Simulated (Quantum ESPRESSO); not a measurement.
# ZrO2 (Cubic zirconia): what a setting does to the phonons, part 2 of 4

Wanted: convergence of the phonon frequencies of ZrO2 (Cubic zirconia).

Quantum ESPRESSO 7.5; DFT LDA, scalar-relativistic, plane waves, PseudoDojo norm-conserving pseudopotentials.

So far. Step 2 (A probe with smearing): A gap of 3.3 eV opens on this mesh, so the crystal is taken as an insulator; the start stands at -7.0 GPa. Step 4 (Ground state): The cell stands at 0.0030 GPa, close enough for phonons. The relaxed cell has a = 5.024 Å (conventional setting).

The database entry behind the starting cell differs from later determinations by our own check (about 0.5 % short), so it need not match the best structure at ambient conditions.

### 5. Zone-centre response

At q = 0 one unit cell holds all displacements; symmetry groups them into irreducible representations that are solved one by one. The response to a field gives ε∞ and the Born charges, which polar modes need.

ph.in

```
phonons
 &inputph
    prefix='x',
    outdir='./tmp',
    fildyn='g.dyn',
    tr2_ph=1.0d-18,
    epsil=.true.,
 /
0.000000000000 0.000000000000 0.000000000000
```

Launch:

```console
$ OMP_NUM_THREADS=1 mpirun -n 4 ph.x -nk 4 -in ph.in > ph.out
```

The log of the run:

```text
[banners, grids, parts of the stress and lines that vanish by symmetry left out]
[banner, memory and clock lines left out]
Program PHONON v.7.5

     ./tmp/x.save/

     IMPORTANT: XC functional enforced from input :
     Exchange-correlation= PW
                           (   1   4   0   0   0   0   0)
     Any further DFT definition will be discarded
     Please, verify this is what you really want

     G-vector sticks info

     Reading collected, re-writing distributed wavefunctions in ./tmp/

     Number and degeneracy of irreps per q-point
       N         xq(1)         xq(2)         xq(3)   N irreps
       1   0.000000000   0.000000000   0.000000000       3
        3   3   3

     Calculation of q =    0.0000000   0.0000000   0.0000000

     phonons

     bravais-lattice index     =            2
     lattice parameter (alat)  =       9.4946  a.u.
     unit-cell volume          =     213.9763 (a.u.)^3
     number of atoms/cell      =            3
     number of atomic types    =            2
     kinetic-energy cut-off    =      92.0000  Ry
     charge density cut-off    =     368.0000  Ry
     convergence threshold     =      1.0E-18
     beta                      =       0.7000
     number of iterations used =            4
     Exchange-correlation= PW
                           (   1   4   0   0   0   0   0)

     celldm(1)=    9.49457  celldm(2)=    0.00000  celldm(3)=    0.00000
     celldm(4)=    0.00000  celldm(5)=    0.00000  celldm(6)=    0.00000

     crystal axes: (cart. coord. in units of alat)
               a(1) = ( -0.5000  0.0000  0.5000 )
               a(2) = (  0.0000  0.5000  0.5000 )
               a(3) = ( -0.5000  0.5000  0.0000 )

     reciprocal axes: (cart. coord. in units 2 pi/alat)
               b(1) = ( -1.0000 -1.0000  1.0000 )
               b(2) = (  1.0000  1.0000  1.0000 )
               b(3) = ( -1.0000  1.0000 -1.0000 )

     Atoms inside the unit cell:

     Cartesian axes

     site n.  atom      mass           positions (alat units)
        1  Zr     91.2240   tau(    1) = (    0.00000    0.00000    0.00000  )
        2  O      15.9990   tau(    2) = (   -0.75000    0.75000    0.75000  )
        3  O      15.9990   tau(    3) = (   -0.25000    0.25000    0.25000  )

     Computing dynamical matrix for
                    q = (   0.0000000   0.0000000   0.0000000 )

     49 Sym.Ops. (with q -> -q+G )

     G cutoff =  840.3082  (  25605 G-vectors)     FFT grid: ( 45, 45, 45)
     number of k points=    29
                       cart. coord. in units 2pi/alat
        k(    1) = (   0.0000000   0.0000000   0.0000000), wk =   0.0039062
        k(    2) = (  -0.1250000   0.1250000  -0.1250000), wk =   0.0312500
        k(    3) = (  -0.2500000   0.2500000  -0.2500000), wk =   0.0312500
        [... further k-points left out ...]

     PseudoPot. # 1 for Zr read from file:
     ./pseudo/Zr.upf
     Pseudo is Norm-conserving + core correction, Zval = 12.0
     Using radial grid of 1584 points,  6 beta functions with:
                l(1) =   0
                l(2) =   0
                l(3) =   1
                l(4) =   1
                l(5) =   2
                l(6) =   2

     PseudoPot. # 2 for O  read from file:
     ./pseudo/O.upf
     Pseudo is Norm-conserving + core correction, Zval =  6.0
     Using radial grid of  926 points,  5 beta functions with:
                l(1) =   0
                l(2) =   0
                l(3) =   1
                l(4) =   1
                l(5) =   2

     Mode symmetry, O_h (m-3m)  point group:

     Electric field:
     Dielectric constant
     Born effective charges as d Force / d E

     Atomic displacements:
     There are    3 irreducible representations

     Representation     1      3 modes -  To be done

     Representation     2      3 modes -  To be done

     Representation     3      3 modes -  To be done

     Alpha used in Ewald sum =   2.8000

     Electric Fields Calculation

      iter #   1   av.it.:   7.2
      thresh= 1.000E-02 alpha_mix =  0.700 |ddv_scf|^2 =  1.237E-08

      iter #   2   av.it.:  14.2
      thresh= 1.112E-05 alpha_mix =  0.700 |ddv_scf|^2 =  5.975E-10

      iter #   3   av.it.:  14.1
      thresh= 2.444E-06 alpha_mix =  0.700 |ddv_scf|^2 =  2.580E-11

      iter #   4   av.it.:  14.2
      thresh= 5.080E-07 alpha_mix =  0.700 |ddv_scf|^2 =  4.856E-13

      iter #   5   av.it.:  14.1
      thresh= 6.968E-08 alpha_mix =  0.700 |ddv_scf|^2 =  1.445E-14

      iter #   6   av.it.:  13.8
      thresh= 1.202E-08 alpha_mix =  0.700 |ddv_scf|^2 =  1.937E-17

      iter #   7   av.it.:  14.3
      thresh= 4.401E-10 alpha_mix =  0.700 |ddv_scf|^2 =  1.038E-18

      iter #   8   av.it.:  14.7
      thresh= 1.019E-10 alpha_mix =  0.700 |ddv_scf|^2 =  3.848E-21

     End of electric fields calculation

          Dielectric constant in cartesian axis

          (       5.770393253      -0.000000000      -0.000000000 )
          (      -0.000000000       5.770393253       0.000000000 )
          (      -0.000000000       0.000000000       5.770393253 )

          Effective charges (d Force / dE) in cartesian axis without acoustic sum rule applied (asr)

           atom    1  Zr    Mean Z*:        5.74221
      Ex  (        5.74221        0.00000        0.00000 )
      Ey  (        0.00000        5.74221       -0.00000 )
      Ez  (        0.00000       -0.00000        5.74221 )
           atom    2  O     Mean Z*:       -2.87095
      Ex  (       -2.87095        0.00000        0.00000 )
      Ey  (        0.00000       -2.87095       -0.00000 )
      Ez  (        0.00000       -0.00000       -2.87095 )
           atom    3  O     Mean Z*:       -2.87095
      Ex  (       -2.87095        0.00000        0.00000 )
      Ey  (        0.00000       -2.87095       -0.00000 )
      Ez  (        0.00000       -0.00000       -2.87095 )

          Effective charges Sum: Mean:        0.00031
              0.00031        0.00000        0.00000
              0.00000        0.00031       -0.00000
              0.00000       -0.00000        0.00031

          Effective charges (d Force / dE) in cartesian axis with asr applied:
           atom    1  Zr    Mean Z*:        5.74211
      E*x (        5.74211       -0.00000       -0.00000 )
      E*y (       -0.00000        5.74211        0.00000 )
      E*z (       -0.00000        0.00000        5.74211 )
           atom    2  O     Mean Z*:       -2.87105
      E*x (       -2.87105        0.00000       -0.00000 )
      E*y (        0.00000       -2.87105       -0.00000 )
      E*z (       -0.00000       -0.00000       -2.87105 )
           atom    3  O     Mean Z*:       -2.87105
      E*x (       -2.87105       -0.00000        0.00000 )
      E*y (       -0.00000       -2.87105        0.00000 )
      E*z (        0.00000        0.00000       -2.87105 )

     Representation #   1 modes #   1   2   3

     Self-consistent Calculation

      iter #   1   av.it.:   8.2
      thresh= 1.000E-02 alpha_mix =  0.700 |ddv_scf|^2 =  7.664E-07

      iter #   2   av.it.:  14.4
      thresh= 8.754E-05 alpha_mix =  0.700 |ddv_scf|^2 =  2.536E-08

      iter #   3   av.it.:  14.3
      thresh= 1.592E-05 alpha_mix =  0.700 |ddv_scf|^2 =  4.218E-11

      iter #   4   av.it.:  14.5
      thresh= 6.494E-07 alpha_mix =  0.700 |ddv_scf|^2 =  4.134E-13

      iter #   5   av.it.:  14.3
      thresh= 6.430E-08 alpha_mix =  0.700 |ddv_scf|^2 =  3.341E-15

      iter #   6   av.it.:  14.5
      thresh= 5.780E-09 alpha_mix =  0.700 |ddv_scf|^2 =  1.407E-17

[...]
End of self-consistent calculation

     Convergence has been achieved

     Representation #   2 modes #   4   5   6

     Self-consistent Calculation

[...]
End of self-consistent calculation

     Convergence has been achieved

     Representation #   3 modes #   7   8   9

     Self-consistent Calculation

[...]
iter #   2   av.it.:  14.3
      thresh= 9.012E-05 alpha_mix =  0.700 |ddv_scf|^2 =  6.455E-08

      iter #   3   av.it.:  14.3
      thresh= 2.541E-05 alpha_mix =  0.700 |ddv_scf|^2 =  4.537E-10

      iter #   4   av.it.:  13.9
      thresh= 2.130E-06 alpha_mix =  0.700 |ddv_scf|^2 =  1.912E-12

      iter #   5   av.it.:  14.4
      thresh= 1.383E-07 alpha_mix =  0.700 |ddv_scf|^2 =  1.111E-14

      iter #   6   av.it.:  14.5
      thresh= 1.054E-08 alpha_mix =  0.700 |ddv_scf|^2 =  1.245E-16

      iter #   7   av.it.:  14.4
      thresh= 1.116E-09 alpha_mix =  0.700 |ddv_scf|^2 =  2.947E-18

      iter #   8   av.it.:  14.5
      thresh= 1.717E-10 alpha_mix =  0.700 |ddv_scf|^2 =  3.351E-20

     End of self-consistent calculation

     Convergence has been achieved

     Number of q in the star =    1
     List of q in the star:
          1   0.000000000   0.000000000   0.000000000

          Dielectric constant in cartesian axis

          (       5.770393253      -0.000000000      -0.000000000 )
          (      -0.000000000       5.770393253       0.000000000 )
          (      -0.000000000       0.000000000       5.770393253 )

          Effective charges (d Force / dE) in cartesian axis without acoustic sum rule applied (asr)

           atom    1  Zr    Mean Z*:        5.74221
      Ex  (        5.74221        0.00000        0.00000 )
      Ey  (        0.00000        5.74221       -0.00000 )
      Ez  (        0.00000       -0.00000        5.74221 )
           atom    2  O     Mean Z*:       -2.87095
      Ex  (       -2.87095        0.00000        0.00000 )
      Ey  (        0.00000       -2.87095       -0.00000 )
      Ez  (        0.00000       -0.00000       -2.87095 )
           atom    3  O     Mean Z*:       -2.87095
      Ex  (       -2.87095        0.00000        0.00000 )
      Ey  (        0.00000       -2.87095       -0.00000 )
      Ez  (        0.00000       -0.00000       -2.87095 )

          Effective charges Sum: Mean:        0.00031
              0.00031        0.00000        0.00000
              0.00000        0.00031       -0.00000
              0.00000       -0.00000        0.00031

          Effective charges (d Force / dE) in cartesian axis with asr applied:
           atom    1  Zr    Mean Z*:        5.74211
      E*x (        5.74211       -0.00000       -0.00000 )
      E*y (       -0.00000        5.74211        0.00000 )
      E*z (       -0.00000        0.00000        5.74211 )
           atom    2  O     Mean Z*:       -2.87105
      E*x (       -2.87105        0.00000       -0.00000 )
      E*y (        0.00000       -2.87105       -0.00000 )
      E*z (       -0.00000       -0.00000       -2.87105 )
           atom    3  O     Mean Z*:       -2.87105
      E*x (       -2.87105       -0.00000        0.00000 )
      E*y (       -0.00000       -2.87105        0.00000 )
      E*z (        0.00000        0.00000       -2.87105 )

     Diagonalizing the dynamical matrix

     q = (    0.000000000   0.000000000   0.000000000 )

 **************************************************************************
     freq (    1) =       0.034547 [THz] =       1.152378 [cm-1]
     freq (    2) =       0.034547 [THz] =       1.152378 [cm-1]
     freq (    3) =       0.034547 [THz] =       1.152378 [cm-1]
     freq (    4) =       7.944273 [THz] =     264.992432 [cm-1]
     freq (    5) =       7.944273 [THz] =     264.992432 [cm-1]
     freq (    6) =       7.944273 [THz] =     264.992432 [cm-1]
     freq (    7) =      17.471812 [THz] =     582.796912 [cm-1]
     freq (    8) =      17.471812 [THz] =     582.796912 [cm-1]
     freq (    9) =      17.471812 [THz] =     582.796912 [cm-1]
 **************************************************************************

     Mode symmetry, O_h (m-3m)  point group:

     freq (   1-   3) =          1.2  [cm-1]   --> T_1u G_15  G_4- I
     freq (   4-   6) =        265.0  [cm-1]   --> T_1u G_15  G_4- I
     freq (   7-   9) =        582.8  [cm-1]   --> T_2g G_25' G_5+ R
```

Wall time 4.8 min (4 MPI ranks of Arm Neoverse V1, shared host).

Numbers from this step:

```
miss of the charge sum rule                                       : 3.10e-4 e
largest acoustic frequency at the zone centre before the sum rule : 1.15 cm⁻¹
highest optical zone-centre mode (no LO-TO term)                  : 582.8 cm⁻¹
lowest optical zone-centre mode                                   : 265.0 cm⁻¹
mean high-frequency dielectric constant                           : 5.770
largest Born charge in size (third of the trace)                  : 5.742 e
```

Born charge (rows field, columns displacement), before the sum rule (e), principal values of the symmetric part by kind of site:

```
atom  atoms with these values    low  middle   high   mean
 Zr1                        1   5.74    5.74   5.74   5.74
  O2                        2  -2.87   -2.87  -2.87  -2.87
```

In full for Zr1:

```
5.74 0.00 0.00
0.00 5.74 0.00
0.00 0.00 5.74
```

High-frequency dielectric tensor:

```
5.77 0.00 0.00
0.00 5.77 0.00
0.00 0.00 5.77
```

The acoustic modes at Γ come out as far as 1.1 cm⁻¹ from zero, where they should vanish, a small numerical error; the Born charges miss their sum rule by 3.1e-4 e, which is good.

### 6. Modes with the sum rule

A rigid shift of the crystal must cost nothing, but grids and finite bases break this; the acoustic sum rule is imposed before the matrix is diagonalised again. With Born charges the intensities follow, and the static dielectric tensor.

dynmat.in

```
 &input
    fildyn='g.dyn',
    asr='simple',
    fileig='dynmat.eig',
    lperm=.true.,
 /
```

Launch:

```console
$ dynmat.x -in dynmat.in > dynmat.out
```

The log of the run:

```text
[banner, memory and clock lines left out]
Program DYNMAT v.7.5

     Reading Dynamical Matrix from file g.dyn
     ...Force constants read
     ...epsilon and Z* read
     A direction for q was not specified:TO-LO splitting will be absent

     Polarizability (A^3 units)
     multiply by 0.386081 for Clausius-Mossotti correction
        12.036867   -0.000000   -0.000000
        -0.000000   12.036867    0.000000
        -0.000000    0.000000   12.036867

     IR activities are in (D/A)^2/amu units

# mode   [cm-1]    [THz]      IR
    1     -0.00   -0.0000    0.0000
    2     -0.00   -0.0000    0.0000
    3      0.00    0.0000    0.0000
    4    264.98    7.9440   32.1120
    5    264.98    7.9440   32.1120
    6    264.98    7.9440   32.1120
    7    582.79   17.4716    0.0000
    8    582.79   17.4716    0.0000
    9    582.79   17.4716    0.0000

Electronic dielectric permittivity tensor (relative, adimensional)
         5.770393   -0.000000   -0.000000
        -0.000000    5.770393    0.000000
        -0.000000    0.000000    5.770393

 ... with zone-center polar mode contributions
        36.532708    0.000000    0.000000
         0.000000   36.532708    0.000000
         0.000000    0.000000   36.532708

[end of the log left out, with the tail of the file of modes that dynmat.x writes under the same name]
```

Wall time 0.47 s (1 thread).

Read from the output:

| Item | Value |
| --- | --- |
| mean static dielectric constant | 36.53 |

Unit eigenvectors of the mass-weighted matrix after the sum rule; no LO-TO term. Modes at Γ, with each element's share of the kinetic energy:

```
mode  frequency (cm⁻¹)  symmetry  Zr %  O %
   1               0.0  acoustic    74   26
   2               0.0  acoustic    74   26
   3               0.0  acoustic    74   26
   4             265.0       T1u    26   74
   5             265.0       T1u    26   74
   6             265.0       T1u    26   74
   7             582.8       T2g     0  100
   8             582.8       T2g     0  100
   9             582.8       T2g     0  100
```

Displacements in mode 4 (265.0 cm⁻¹), the largest set to 1:
```
Zr1 -0.11 -0.35 -0.15
O2   0.32  1.00  0.44
O3   0.32  1.00  0.44
```

Displacements in mode 8 (582.8 cm⁻¹), the largest set to 1:
```
Zr1  0.00  0.00  0.00
O2   0.00  0.00  1.00
O3   0.00  0.00 -1.00
```

Degenerate modes summed, no LO-TO term. Infrared lines, with heights relative to the strongest:

```
position (cm⁻¹)  lines merged  label  IR intensity, relative
            265             3    T1u                     100
            583             3    T2g                     0.0
```

Static dielectric tensor (ions relaxed, fixed cell):

```
36.53  0.00  0.00
 0.00 36.53  0.00
 0.00  0.00 36.53
```

The rule moves no optical mode by more than 0.1 cm⁻¹.

### 7. The LO-TO splitting (1 0 0)

A longitudinal polar mode sets up a macroscopic field that stiffens it; the term hangs on the direction from which q goes to zero.

dynmat.in

```
 &input
    fildyn='g.dyn',
    asr='simple',
    fileig='dynmat.eig',
    q(1)=1.0,
    q(2)=0.0,
    q(3)=0.0,
 /
```

Launch:

```console
$ dynmat.x -in dynmat.in > dynmat.out
```

The log of the run:

```text
[banner, memory and clock lines left out]
Program DYNMAT v.7.5

     Reading Dynamical Matrix from file g.dyn
     ...Force constants read
     ...epsilon and Z* read

     Polarizability (A^3 units)
     multiply by 0.386081 for Clausius-Mossotti correction
        12.036867   -0.000000   -0.000000
        -0.000000   12.036867    0.000000
        -0.000000    0.000000   12.036867

     IR activities are in (D/A)^2/amu units

# mode   [cm-1]    [THz]      IR
    1      0.00    0.0000    0.0000
    2      0.00    0.0000    0.0000
    3      0.00    0.0000    0.0000
    4    264.98    7.9440   32.1120
    5    264.98    7.9440   32.1120
    6    582.79   17.4716    0.0000
    7    582.79   17.4716    0.0000
    8    582.79   17.4716    0.0000
    9    666.74   19.9883   32.1120

[end of the log left out, with the tail of the file of modes that dynmat.x writes under the same name]
```

Wall time 0.45 s (1 thread).

Read from the output:

| Property | Result |
| --- | --- |
| highest mode moved by the LO-TO term | 666.7 cm⁻¹ |

Zone-centre frequencies as printed; negative means imaginary. Modes:

```
mode  frequency (cm⁻¹)
   1                 0
   2                 0
   3                 0
   4               265
   5               265
   6             582.8
   7             582.8
   8             582.8
   9             666.7
```

The field moves one mode, from 265 to 667 cm⁻¹; the others stay.

### 8. Self-consistent run for the response, k mesh 4×4×4

The response is a sum over the zone, so the k mesh is scanned at a fixed cell.

scf.in

```
 &control
    calculation='scf',
    prefix='x',
    outdir='./tmp',
    pseudo_dir='./pseudo',
    tprnfor=.true.,
    tstress=.true.,
 /
 &system
    ibrav=2,
    celldm(1)=9.49456891,
    nat=3,
    ntyp=2,
    ecutwfc=92.0,
    occupations='fixed',
    nbnd=14,
 /
 &electrons
    conv_thr=1.0d-12,
    mixing_beta=0.7,
    electron_maxstep=100,
 /
ATOMIC_SPECIES
 Zr     91.2240  Zr.upf
 O      15.9990  O.upf
ATOMIC_POSITIONS crystal
 Zr     0.000000000   0.000000000   0.000000000
 O      0.750000000   0.750000000   0.750000000
 O      0.250000000   0.250000000   0.250000000
K_POINTS automatic
 4 4 4 0 0 0
```

Launch:

```console
$ OMP_NUM_THREADS=1 mpirun -n 4 pw.x -nk 4 -in scf.in > scf.out
```

The log of the run:

```text
[banners, grids, parts of the stress and lines that vanish by symmetry left out]
[banner, memory and clock lines left out]
Program PWSCF v.7.5

[...]
kinetic-energy cutoff     =      92.0000  Ry
     charge density cutoff     =     368.0000  Ry
     scf convergence threshold =      1.0E-12
[...]
Exchange-correlation= SLA  PW   NOGX NOGC
                           (   1   4   0   0   0   0   0)
[...]
48 Sym. Ops., with inversion, found
[...]
number of k points=     8
[...]
End of self-consistent calculation
[...]
highest occupied, lowest unoccupied level (ev):    12.5047   15.8622
!    total energy              =    -167.86047199 Ry
[...]
convergence has been achieved in  19 iterations
[...]
atom    1 type  1   force =     0.00000000    0.00000000    0.00000000
     atom    2 type  2   force =     0.00000000    0.00000000    0.00000000
     atom    3 type  2   force =     0.00000000   -0.00000000    0.00000000
     Total force =     0.000000     Total SCF correction =     0.000000
[...]
total   stress  (Ry/bohr**3)                   (kbar)     P=        0.04
[...]
XML data file, charge density, pseudopotentials, collected wavefunctions
```

Wall time 5.3 s (4 MPI ranks).

[end of part 2 of 4]

[Host names and launcher messages were left out of these logs when they were recorded.]

[Logs are printed without paths, hosts, clocks, repeated set-up lines and the standing remarks that a program may print on its own settings, such as how far it seeks lower states.]

[Hosts, paths, dates, database ids (printed as entryN), source tags and the programs' standing remarks are cut or masked in the printed files.]
